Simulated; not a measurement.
**Levels of theory for the phonons of ScAl3 (Pm-3m)**

Wanted: the same phonon run on ScAl3 (Pm-3m) at several levels of theory.

Main program and level: unnamed code; DFT PBEsol, scalar-relativistic, plane waves, PAW; PAW set soft_1, in the first sound run; inputs show where later runs differ.

**1. The starting structure**

Symmetry: Pm-3m, No. 221, cubic system. The conventional cell has a = 4.088 Å, b = 4.088 Å, c = 4.088 Å, α = 90.00°, β = 90.00°, γ = 90.00°. Nearest to Sc lie 12 Al at 2.89 Å. Nearest to Al lie 4 Sc at 2.89 Å and 8 Al at 2.89 Å. Farther neighbours are not listed.

**2. Relaxation**

The cell and atoms are relaxed, since residual forces and stress would shift the frequencies.

The input, input.yaml:

```yaml
crystal:
  lattice:
    - [4.08780657, 0.0, 0.0]
    - [0.0, 4.08780657, 0.0]
    - [0.0, 0.0, 4.08780657]
  atoms:
    - { symbol: Sc, position: [0.0, 0.0, 0.0] }
    - { symbol: Al, position: [0.5, 0.0, 0.5] }
    - { symbol: Al, position: [0.0, 0.5, 0.5] }
    - { symbol: Al, position: [0.5, 0.5, 0.0] }
kpoints:
  mp_grid: { grid: [10, 10, 10] }
hamiltonian:
  xc: pbesol
  pseudopotentials: { kind: paw, paw: { folder: soft_1 }, xc_functional: pbe }
scf:
  occupations: { method: gaussian, width: 0.1 }
output:
  forces: true
  stress: true
  eigenvalues: true
  write_density: true
  write_potential: true
  elf: true
  volumetric_format: npy
relax:
  adjacent_minimum: "off"
  f_tol: 0.005
  max_steps: 80
  cell: { stress_tol: 0.05 }
```

Launch:

```sh
$ dft run input.yaml --threads 4 --pin off --max-ram 16384MiB --backend cpu --events-out ev --progress --plain --runs-dir out
```

Numbers of over 12 decimals in the logs are rounded to 6 here.

The program printed:

```text
Engine: dft, aarch64-unknown-linux-gnu
Pseudopotentials: kind: paw
Pseudopotential: Sc, paw, valence charge 11, recommended cutoff 420 eV (normal), soft_1/Sc.paw
Pseudopotential: Al, paw, valence charge 3, recommended cutoff 420 eV (normal), soft_1/Al.paw
Functional definition: PBEsol
  exchange = pbesol_x
  correlation = pbesol_c
Crystal: 4 atoms, lattice volume = 68.308 Å³
Basis set: ecut = 420 eV, 1357 PW (Γ), exchange–correlation on 60×60×60 points (8 copies of the dense FFT grid, shifted against one another)
Bands: 14, of which v1, the nominal top of the filled ones, is band 10 counted from 1 (9 counted from 0)
Symmetry: 48 space group operations
Space group: Pm-3m (ITA 221), of the structure as read, at distance tolerance 4.1e-5 Å
k-points: 56 of 1000
Non-local potential: Sc, projectors of the file, l = 0: 3, l = 1: 2, l = 2: 3, l = 3: 1
Non-local potential: Al, projectors of the file, l = 0: 2, l = 1: 2, l = 2: 1
PAW form: soft (Blöchl's): semilocal exchange-correlation on the pseudo side does not see the compensation charge
PAW frozen core: Sc, regenerated for the run's functional, and the local potential with it (the file was generated under x = pbe(κ = 0.804, μ = 0.219515), c = pbe(β = 0.066725))
PAW frozen core: Al, regenerated for the run's functional, and the local potential with it (the file was generated under x = pbe(κ = 0.804, μ = 0.219515), c = pbe(β = 0.066725))
PAW one-centre angular grid: Sc, 590 points (default); XC on 64 Gauss nodes
PAW one-centre angular grid: Al, 110 points (default); XC on 64 Gauss nodes
Initial density: superposition of atomic densities (chi_scale 0.1, normalization cell, long waves kept (reshape's long-wave potential 0.00 eV rms))
Initial wavefunctions: pseudopotential atomic-orbital guess
Functional: x = pbesol(κ = 0.804, μ = 0.123457), c = pbesol(β = 0.046)
SCF iter   1: F=—  HF=-3687.260340 eV  |F-HF|=—  |Δ(HF+E_count)|=         —  Δρ=2.60e-2  dr2=9.17e-1  ethr=3.10e-3  ⟨swp⟩=5.3  Hψ=4197  notcnv=0
preconditioner: auto → Kerker (q_TF=auto, 2.223 Å⁻¹)  [metal: Δε(μ)=0.047 eV  Ē_g=5.431 eV  σ=0.100 eV  W_gap=0.25  n_scr=18 (ndim 8)  ℏωp=15.6 eV  f_vac=0.000  D(μ)=0.98/eV (n_scr^D=6)]
SCF iter   2: F=—  HF=-3687.051332 eV  |F-HF|=—  |Δ(HF+E_count)|=   2.09e-1  Δρ=1.68e-2  dr2=2.99e-1  ethr=3.10e-3  ⟨swp⟩=2.0  Hψ=1404  notcnv=0  defer=4
SCF iter   3: F=—  HF=-3686.917833 eV  |F-HF|=—  |Δ(HF+E_count)|=   1.33e-1  Δρ=5.38e-3  dr2=3.30e-2  ethr=1.49e-3  ⟨swp⟩=3.0  Hψ=1482  notcnv=0  defer=4
SCF iter   4: F=—  HF=-3686.908088 eV  |F-HF|=—  |Δ(HF+E_count)|=   9.75e-3  Δρ=9.41e-4  dr2=3.88e-4  ethr=1.65e-4  ⟨swp⟩=2.2  Hψ=1260  notcnv=0  defer=4
SCF iter   5: F=—  HF=-3686.907975 eV  |F-HF|=—  |Δ(HF+E_count)|=   1.13e-4  Δρ=1.18e-4  dr2=1.17e-5  ethr=1.94e-6  ⟨swp⟩=2.6  Hψ=1130  notcnv=0  defer=4
SCF iter   6: F=—  HF=-3686.907973 eV  |F-HF|=—  |Δ(HF+E_count)|=   2.45e-6  Δρ=1.51e-5  dr2=1.31e-7  ethr=5.85e-8  ⟨swp⟩=2.2  Hψ=965  notcnv=0  defer=4
SCF iter   7: F=-3686.907973 eV  HF=-3686.907973 eV  |F-HF|=7.73e-12  |Δ(HF+E_count)|=   2.12e-9  Δρ=2.00e-6  dr2=1.80e-9  ethr=5.00e-10  ⟨swp⟩=6.7  Hψ=3954  notcnv=0
SCF 1 converged in 7 iterations: F = -3686.907973 eV  dr2 = 1.80e-9
  greatest PAW one-centre occupation: 0.998 electrons in one spin orbital (limit 2), on the Sc atom at site 0 (counted from 0), in its partial waves of l = 0
relax step   1: F+E_penalty+E_count = -3686.90797253 eV  Δ(F+E_penalty+E_count) = +0.000e0 eV  max|allowed force component| = 9.984e-31 eV/Å  Δτ_max = 0.0000 Å  P = -1.107 GPa  Ω = 68.308 Å³  (7 SCF iters, dr2 threshold 1.00e-7 eV, accepted)
Crystal: 4 atoms, lattice volume = 66.875 Å³
Initial density: handed on by an earlier stage of this run
Initial wavefunctions: those handed on with the density
iter 1 solved again at ethr=5.89e-6 eV; its pass at ethr=3.10e-3 eV (dr2=1.18e-3 eV) is discarded
SCF iter   1: F=—  HF=-3686.910035 eV  |F-HF|=—  |Δ(HF+E_count)|=         —  Δρ=8.02e-4  dr2=1.24e-3  ethr=5.89e-6  ⟨swp⟩=1.9  Hψ=5089  notcnv=0
preconditioner: auto → Kerker (q_TF=auto, 2.231 Å⁻¹)  [metal: Δε(μ)=0.042 eV  Ē_g=5.646 eV  σ=0.100 eV  W_gap=0.23  n_scr=18 (ndim 8)  ℏωp=15.7 eV  f_vac=0.000  D(μ)=1.06/eV (n_scr^D=6)]
SCF iter   2: F=—  HF=-3686.909701 eV  |F-HF|=—  |Δ(HF+E_count)|=   3.34e-4  Δρ=4.30e-4  dr2=2.55e-4  ethr=5.89e-6  ⟨swp⟩=2.1  Hψ=944  notcnv=0
SCF iter   3: F=—  HF=-3686.909584 eV  |F-HF|=—  |Δ(HF+E_count)|=   1.17e-4  Δρ=1.53e-4  dr2=3.51e-5  ethr=1.28e-6  ⟨swp⟩=2.1  Hψ=1097  notcnv=0
SCF iter   4: F=—  HF=-3686.909571 eV  |F-HF|=—  |Δ(HF+E_count)|=   1.26e-5  Δρ=3.18e-5  dr2=6.43e-7  ethr=1.75e-7  ⟨swp⟩=2.0  Hψ=1085  notcnv=0
SCF iter   5: F=-3686.909571 eV  HF=-3686.909571 eV  |F-HF|=3.20e-10  |Δ(HF+E_count)|=   2.94e-7  Δρ=3.69e-6  dr2=5.34e-9  ethr=2.00e-9  ⟨swp⟩=8.1  Hψ=4829  notcnv=0
SCF 2 converged in 5 iterations: F = -3686.909571 eV  dr2 = 5.34e-9
relax step   2: F+E_penalty+E_count = -3686.90957101 eV  Δ(F+E_penalty+E_count) = -1.598e-3 eV  max|allowed force component| = 5.423e-31 eV/Å  Δτ_max = 0.0000 Å  P = +0.829 GPa  Ω = 66.875 Å³  energy of the carried Pulay correction = +2.006e-4 eV  (5 SCF iters, dr2 threshold 4.00e-7 eV, accepted)
Crystal: 4 atoms, lattice volume = 67.481 Å³
iter 1 solved again at ethr=1.13e-6 eV; its pass at ethr=3.10e-3 eV (dr2=2.27e-4 eV) is discarded
SCF iter   1: F=—  HF=-3686.911099 eV  |F-HF|=—  |Δ(HF+E_count)|=         —  Δρ=3.43e-4  dr2=2.31e-4  ethr=1.13e-6  ⟨swp⟩=2.5  Hψ=5037  notcnv=0
preconditioner: auto → Kerker (q_TF=auto, 2.228 Å⁻¹)  [metal: Δε(μ)=0.037 eV  Ē_g=5.625 eV  σ=0.100 eV  W_gap=0.20  n_scr=18 (ndim 8)  ℏωp=15.7 eV  f_vac=0.000  D(μ)=1.12/eV (n_scr^D=6)]
SCF iter   2: F=—  HF=-3686.911036 eV  |F-HF|=—  |Δ(HF+E_count)|=   6.24e-5  Δρ=1.84e-4  dr2=4.65e-5  ethr=1.13e-6  ⟨swp⟩=2.1  Hψ=943  notcnv=0
SCF iter   3: F=—  HF=-3686.911015 eV  |F-HF|=—  |Δ(HF+E_count)|=   2.14e-5  Δρ=6.83e-5  dr2=7.37e-6  ethr=2.32e-7  ⟨swp⟩=2.1  Hψ=1108  notcnv=0
SCF iter   4: F=-3686.911012 eV  HF=-3686.911012 eV  |F-HF|=8.73e-8  |Δ(HF+E_count)|=   2.56e-6  Δρ=1.47e-5  dr2=1.45e-7  ethr=2.00e-9  ⟨swp⟩=5.6  Hψ=4228  notcnv=0
SCF 3 converged in 4 iterations: F = -3686.911012 eV  dr2 = 1.45e-7
relax step   3: F+E_penalty+E_count = -3686.91101223 eV  Δ(F+E_penalty+E_count) = -1.441e-3 eV  max|allowed force component| = 8.217e-31 eV/Å  Δτ_max = 0.0000 Å  P = -0.016 GPa  Ω = 67.481 Å³  energy of the carried Pulay correction = +1.152e-4 eV  (4 SCF iters, dr2 threshold 4.00e-7 eV, accepted)
Initial wavefunctions: pseudopotential atomic-orbital guess (no wavefunctions were taken with the density)
iter 1 solved again at ethr=8.31e-8 eV; its pass at ethr=3.10e-3 eV (dr2=1.66e-5 eV) is discarded
SCF iter   1: F=—  HF=-3686.910901 eV  |F-HF|=—  |Δ(HF+E_count)|=         —  Δρ=1.56e-5  dr2=1.43e-7  ethr=8.31e-8  ⟨swp⟩=2.7  Hψ=6380  notcnv=0
preconditioner: auto → Kerker (q_TF=auto, 2.228 Å⁻¹)  [metal: Δε(μ)=0.038 eV  Ē_g=5.621 eV  σ=0.100 eV  W_gap=0.21  n_scr=18 (ndim 8)  ℏωp=15.7 eV  f_vac=0.000  D(μ)=1.12/eV (n_scr^D=6)]
SCF iter   2: F=—  HF=-3686.910901 eV  |F-HF|=—  |Δ(HF+E_count)|=   7.13e-7  Δρ=9.77e-6  dr2=5.36e-8  ethr=7.13e-10  ⟨swp⟩=2.4  Hψ=1115  notcnv=0
SCF iter   3: F=—  HF=-3686.910901 eV  |F-HF|=—  |Δ(HF+E_count)|=   1.33e-8  Δρ=2.93e-6  dr2=6.87e-9  ethr=2.68e-10  ⟨swp⟩=2.2  Hψ=1115  notcnv=0
SCF iter   4: F=—  HF=-3686.910901 eV  |F-HF|=—  |Δ(HF+E_count)|=   2.10e-9  Δρ=5.64e-7  dr2=1.47e-10  ethr=3.44e-11  ⟨swp⟩=2.9  Hψ=1355  notcnv=0
SCF iter   5: F=-3686.910901 eV  HF=-3686.910901 eV  |F-HF|=5.91e-12  |Δ(HF+E_count)|=  6.96e-11  Δρ=8.46e-8  dr2=7.39e-12  ethr=1.00e-12  ⟨swp⟩=5.1  Hψ=3071  notcnv=0
SCF 4 converged in 5 iterations: F = -3686.910901 eV  dr2 = 7.39e-12
relax step   4: F+E_penalty+E_count = -3686.91090054 eV  Δ(F+E_penalty+E_count) = +1.117e-4 eV  max|allowed force component| = 7.396e-31 eV/Å  Δτ_max = 0.0000 Å  P = -0.019 GPa  Ω = 67.481 Å³  stress off target by 1.87e-2 GPa  SCF on the basis re-selected at this cell (its energy is not comparable with the rows above)  (5 SCF iters)
basis re-selected at this cell: Δ(F+E_penalty+E_count) = +1.117e-4 eV, ΔP = -0.003 GPa vs the last step (what re-selecting the basis moved, of the pressure what is left beyond the Pulay correction that the steps carried, after the strain that the cell walked since its last selection, with what the two solves' SCF thresholds leave and, on support functions, any second-order correction that the steps lacked; it is no m [...]
SCF converged after 5 iterations
Free energy (F): -3686.910901 eV
Harris-Foulkes:  -3686.910901 eV  (|F-HF|=5.91e-12)
Internal energy: -3686.905324 eV  (E = F + TS)
E sigma→0 (E₀):  -3686.908112 eV
Entropy (-TS):   -0.005576 eV (-1.394 meV/atom)
Fermi energy:    9.263136 eV
--- Per-component energies (eV) ---
  E_band       = -123.651997
  E_kinetic    = 279.868501
  E_local      = -1005.415270  (includes V_loc(G=0)·N_el)
  E_nonlocal   = 174.073994
  E_hartree    = 403.498553
  E_xc         = -199.133667
  E_vxc        = -195.546817  (∫ρ·V_xc dr)
  E_paw        = -2337.773479  (= ΣΔE_a)
  E_vpaw       = -183.629637  (= ΣTr[D̂ρ^β])
  E_aug_tail   = 0.000028  (compensation charges beyond the density's cutoff)
  E_ewald      = -1002.210427
  E_core_change = 0.186442  (= ΣΔE_core)
  E_smearing   = -0.005576  (= −TS)
  E_closure    = 0.000000  (closes the sum)
  Σ components = -3686.910901   (vs F -3686.910901, Δ=0.00e0)
--- Forces (eV/Å), atoms counted from 1 ---
  atom   1  Sc     0.00000000     0.00000000     0.00000000
  atom   2  Al     0.00000000    -0.00000000    -0.00000000
  atom   3  Al     0.00000000     0.00000000     0.00000000
  atom   4  Al    -0.00000000     0.00000000     0.00000000
  max |Σ_I F_I| component: 9.86e-31 eV/Å
--- Stress (GPa, compression-positive) ---
       -0.018723       0.000000      -0.000000
        0.000000      -0.018723      -0.000000
       -0.000000      -0.000000      -0.018723
  P = ⅓ Tr σ = -0.0187 GPa (-0.187 kbar)
--- Band table (eV; the first three rows and the last of 56) ---
  k-point 0: bands = [... 6 lower, 6.6124, 7.4429, 7.4429, 7.4429, 10.4686, 10.5562, 10.5562, 10.5562]
  k-point 1: bands = [... 6 lower, 6.6847, 7.4530, 7.4530, 7.9570, 10.5023, 10.5023, 10.5859, 10.8612]
  k-point 2: bands = [... 6 lower, 6.8948, 7.4772, 7.4772, 8.5833, 10.3899, 10.3899, 10.6666, 11.6736]
  k-point 55: bands = [... 6 lower, 4.4424, 4.7367, 6.2949, 6.2949, 6.2949, 10.1967, 11.8884, 11.8884]
--- Relaxed structure (3 steps of the walk, 3 accepted, 1 SCFs on fresh bases) ---
  F+E_penalty+E_count = -3686.91090054 eV   max|allowed force component| = 7.396e-31 eV/Å   (the final SCF, on the basis selected at the relaxed cell)
  cell:  # Å, volume = 67.4814 Å³
    - [4.071252, 0, 0]
    - [0, 4.071252, 0]
    - [0, 0, 4.071252]
  atoms:
    - { symbol: Sc, position: [0, 0, 0] }
    - { symbol: Al, position: [0.500000, 0, 0.500000] }
    - { symbol: Al, position: [0, 0.500000, 0.500000] }
    - { symbol: Al, position: [0.500000, 0.500000, 0] }
```

The job ended after 4.6 s (4 threads of Arm Neoverse V1, shared host; peak memory 0.4 GiB; 16 s of CPU time).

Relaxation path:

```tsv
step	energy less that of the first step (eV)	largest force component (eV/Å)	pressure (GPa)	volume (Å³)
1	0.0000	0.0000	-1.11	68.31
2	-0.0016	0.0000	0.83	66.88
3	-0.0030	0.0000	-0.02	67.48
4*	-0.0029	0.0000	-0.02	67.48
```

Relaxation steps marked * repeat the geometry before them on a plane-wave basis chosen anew for their cell, so energy and pressure can jump there.

Forces are held to the 48 operations that the run works with; a distortion that breaks them can't arise in this run.

```tsv
conventional cell, symmetrised	before	after	change
a (Å)	4.088	4.071	-0.4 %
b (Å)	4.088	4.071	-0.4 %
c (Å)	4.088	4.071	-0.4 %
volume (Å³/atom)	17.08	16.87	-1.2 %
```

The relaxed structure:

```xyz
4
Lattice="4.0713 0.0000 0.0000 0.0000 4.0713 0.0000 0.0000 0.0000 4.0713" Properties=species:S:1:pos:R:3 pbc="T T T"
Sc    0.0000    0.0000    0.0000
Al    2.0356    0.0000    2.0356
Al    0.0000    2.0356    2.0356
Al    2.0356    2.0356    0.0000
```

Numbers from this step:

- pressure: -0.01872 GPa
- volume per atom: 16.87 Å³
- gap on the k-mesh: 0 eV

Electrostatic potential energy in the ac plane at fractional y = 0.000, with atoms of Sc and Al within 0.2 Å of it. With pseudopotentials it is smooth inside the atoms' cores, unlike the true potential.

Ten even steps from '_' (-42 eV) to '@' (12 eV), each cell a mean:
```
____--**@@@@@@@@@@@@%%**::__
..::++##@@@@@@@@@@@@%%##==::
++**##%%@@@@@@@@@@@@@@%%##**
%%%%%%@@%%%%######%%@@@@%%%%
@@@@@@@@%%********##%%@@@@@@
@@@@@@@@##**%%@@##**##@@@@@@
@@@@@@%%**##@@@@@@**##@@@@@@
@@@@@@%%****@@@@%%**##@@@@@@
@@@@@@@@##****##****%%@@@@@@
%%@@@@@@%%##****##%%%%@@@@@@
**##%%%%@@@@%%%%@@@@@@%%##**
--==**%%@@@@@@@@@@@@%%##++--
____==##@@@@@@@@@@@@%%**::__
____--**%%@@@@@@@@@@%%++..__
```
Columns run along a (4.1 Å; values clipped at the 3rd and 97th percentile), rows up along c (4.1 Å). Atoms in or near the plane, at fractional coordinates: Sc at (0.00, 0.00), Al at (0.50, 0.50).

ELF in the ac plane at fractional y = 0.000, with atoms of Sc and Al within 0.2 Å of it. It is the smooth field of the valence electrons, not physical close to the nuclei.

Values, 14 rows by 14 columns, each cell a mean:
```
0.27 0.52 0.61 0.27 0.09 0.22 0.40 0.44 0.35 0.18 0.10 0.37 0.64 0.44
0.61 0.65 0.48 0.17 0.15 0.33 0.50 0.53 0.45 0.28 0.11 0.24 0.60 0.64
0.42 0.35 0.17 0.14 0.33 0.52 0.63 0.65 0.60 0.48 0.24 0.13 0.24 0.37
0.11 0.10 0.14 0.28 0.50 0.59 0.62 0.62 0.61 0.58 0.42 0.24 0.11 0.10
0.15 0.20 0.36 0.51 0.58 0.46 0.26 0.22 0.33 0.50 0.58 0.48 0.28 0.18
0.31 0.37 0.52 0.62 0.54 0.25 0.05 0.04 0.09 0.33 0.61 0.60 0.45 0.35
0.42 0.47 0.58 0.65 0.50 0.15 0.21 0.60 0.04 0.22 0.62 0.65 0.53 0.44
0.37 0.43 0.56 0.64 0.52 0.19 0.08 0.21 0.05 0.26 0.62 0.63 0.50 0.40
0.19 0.24 0.41 0.55 0.57 0.40 0.19 0.15 0.25 0.46 0.59 0.52 0.33 0.22
0.08 0.10 0.21 0.38 0.55 0.57 0.52 0.50 0.54 0.58 0.50 0.33 0.15 0.09
0.30 0.25 0.14 0.16 0.38 0.55 0.64 0.65 0.62 0.51 0.28 0.14 0.17 0.27
0.62 0.59 0.35 0.14 0.21 0.41 0.56 0.58 0.52 0.36 0.14 0.17 0.48 0.61
0.39 0.57 0.59 0.25 0.10 0.24 0.43 0.47 0.37 0.20 0.10 0.35 0.65 0.52
0.08 0.39 0.62 0.30 0.08 0.19 0.37 0.42 0.31 0.15 0.11 0.42 0.61 0.27
```
Columns run along a (4.1 Å), rows up along c (4.1 Å). Atoms in or near the plane, at fractional coordinates: Sc at (0.00, 0.00), Al at (0.50, 0.50).

Valence density in the ac plane at fractional y = 0.000, with atoms of Sc and Al within 0.2 Å of it. It is the smooth field of the valence electrons, not physical close to the nuclei.

Values in e/Å³, 14 rows by 14 columns, each cell a mean:
```
7.4 5.7 2.0 0.5 0.2 0.1 0.1 0.1 0.1 0.1 0.2 0.7 3.4 6.4
4.2 3.0 1.0 0.3 0.2 0.2 0.2 0.2 0.2 0.2 0.2 0.4 1.7 3.4
0.9 0.6 0.3 0.2 0.2 0.2 0.2 0.2 0.2 0.2 0.2 0.2 0.4 0.7
0.2 0.2 0.2 0.2 0.2 0.2 0.2 0.2 0.2 0.2 0.2 0.2 0.2 0.2
0.1 0.1 0.2 0.2 0.2 0.2 0.2 0.2 0.2 0.2 0.2 0.2 0.2 0.1
0.1 0.1 0.2 0.2 0.2 0.2 0.1 0.1 0.1 0.2 0.2 0.2 0.2 0.1
0.1 0.1 0.2 0.2 0.2 0.1 0.1 0.1 0.1 0.2 0.2 0.2 0.2 0.1
0.1 0.1 0.2 0.2 0.2 0.1 0.1 0.1 0.1 0.2 0.2 0.2 0.2 0.1
0.1 0.1 0.2 0.2 0.2 0.2 0.1 0.1 0.2 0.2 0.2 0.2 0.2 0.1
0.2 0.2 0.2 0.2 0.2 0.2 0.2 0.2 0.2 0.2 0.2 0.2 0.2 0.2
0.6 0.5 0.3 0.2 0.2 0.2 0.2 0.2 0.2 0.2 0.2 0.2 0.3 0.5
2.5 1.8 0.6 0.3 0.2 0.2 0.2 0.2 0.2 0.2 0.2 0.3 1.0 2.0
6.7 5.1 1.8 0.5 0.2 0.1 0.1 0.1 0.1 0.1 0.2 0.6 3.0 5.7
8.5 6.7 2.5 0.6 0.2 0.1 0.1 0.1 0.1 0.1 0.2 0.9 4.2 7.4
```
Columns run along a (4.1 Å), rows up along c (4.1 Å). Atoms in or near the plane, at fractional coordinates: Sc at (0.00, 0.00), Al at (0.50, 0.50).

In this step the volume went from 17.08 to 16.87 Å³/atom.

**3. Tight relaxation**

Phonons need a cell at rest on their own settings, so the relaxation is repeated with tight tolerances on forces and stress on the k mesh and occupations of the first response run.

The input, input.yaml:

```yaml
crystal:
  lattice:
    - [4.0712516005, 0.0, 0.0]
    - [0.0, 4.0712516005, 0.0]
    - [0.0, 0.0, 4.0712516005]
  atoms:
    - { symbol: Sc, position: [0.0, 0.0, 0.0] }
    - { symbol: Al, position: [0.5, 0.0, 0.5] }
    - { symbol: Al, position: [0.0, 0.5, 0.5] }
    - { symbol: Al, position: [0.5, 0.5, 0.0] }
kpoints:
  mp_grid: { grid: [12, 12, 12] }
hamiltonian:
  xc: pbesol
  pseudopotentials: { kind: paw, paw: { folder: soft_1 }, xc_functional: pbe }
scf:
  occupations: { method: methfessel_paxton, width: 0.2 }
output:
  forces: true
  stress: true
  eigenvalues: true
relax:
  adjacent_minimum: "off"
  f_tol: 0.001
  max_steps: 60
  cell: { stress_tol: 0.01 }
```

The program printed:

```text
[...]
Crystal: 4 atoms, lattice volume = 67.481 Å³
Basis set: ecut = 420 eV, 1357 PW (Γ), exchange–correlation on 60×60×60 points (8 copies of the dense FFT grid, shifted against one another)
Bands: 14, of which v1, the nominal top of the filled ones, is band 10 counted from 1 (9 counted from 0)
Symmetry: 48 space group operations
[...]
k-points: 84 of 1728
[...]
k-point 83: bands = [... 6 lower, 4.4412, 4.7363, 6.2930, 6.2930, 6.2930, 10.1944, 11.8861, 11.8861]
--- Relaxed structure (3 steps of the walk, 3 accepted, 1 SCFs on fresh bases) ---
[...]
cell:  # Å, volume = 67.4925 Å³
    - [4.071476, 0, 0]
    - [0, 4.071476, 0.0]
    - [0, 0.0, 4.071476]
  atoms:
    - { symbol: Sc, position: [0, 0, 0] }
    - { symbol: Al, position: [0.5, 0, 0.5] }
    - { symbol: Al, position: [0, 0.5, 0.5] }
    - { symbol: Al, position: [0.5, 0.5, 0] }
[key lines of the parts left out:]
SCF converged after 5 iterations
Free energy (F): -3686.909184 eV
Fermi energy:    9.263690 eV
P = ⅓ Tr σ = 0.0001 GPa (0.001 kbar)
```

Wall time 5.7 s (4 threads); peak memory 0.41 GiB; 21 s of CPU time.

Little changed from the start: no atom moved by 0.005 Å and no cell edge by 0.1 %.

This step gave:

```
pressure : 7.66e-5 GPa
```

The forces vanish by symmetry and the pressure is 0.000 GPa, within the tolerances set. The cell now holds 16.87 Å³/atom.

(Continued in part 2 of 3.)

[Logs are printed without paths, hosts, clocks, repeated set-up lines and the standing remarks that a program may print on its own settings, such as how far it seeks lower states.]

[Hosts, paths, dates, database ids (printed as entryN), source tags and the programs' standing remarks are cut or masked in the printed files.]
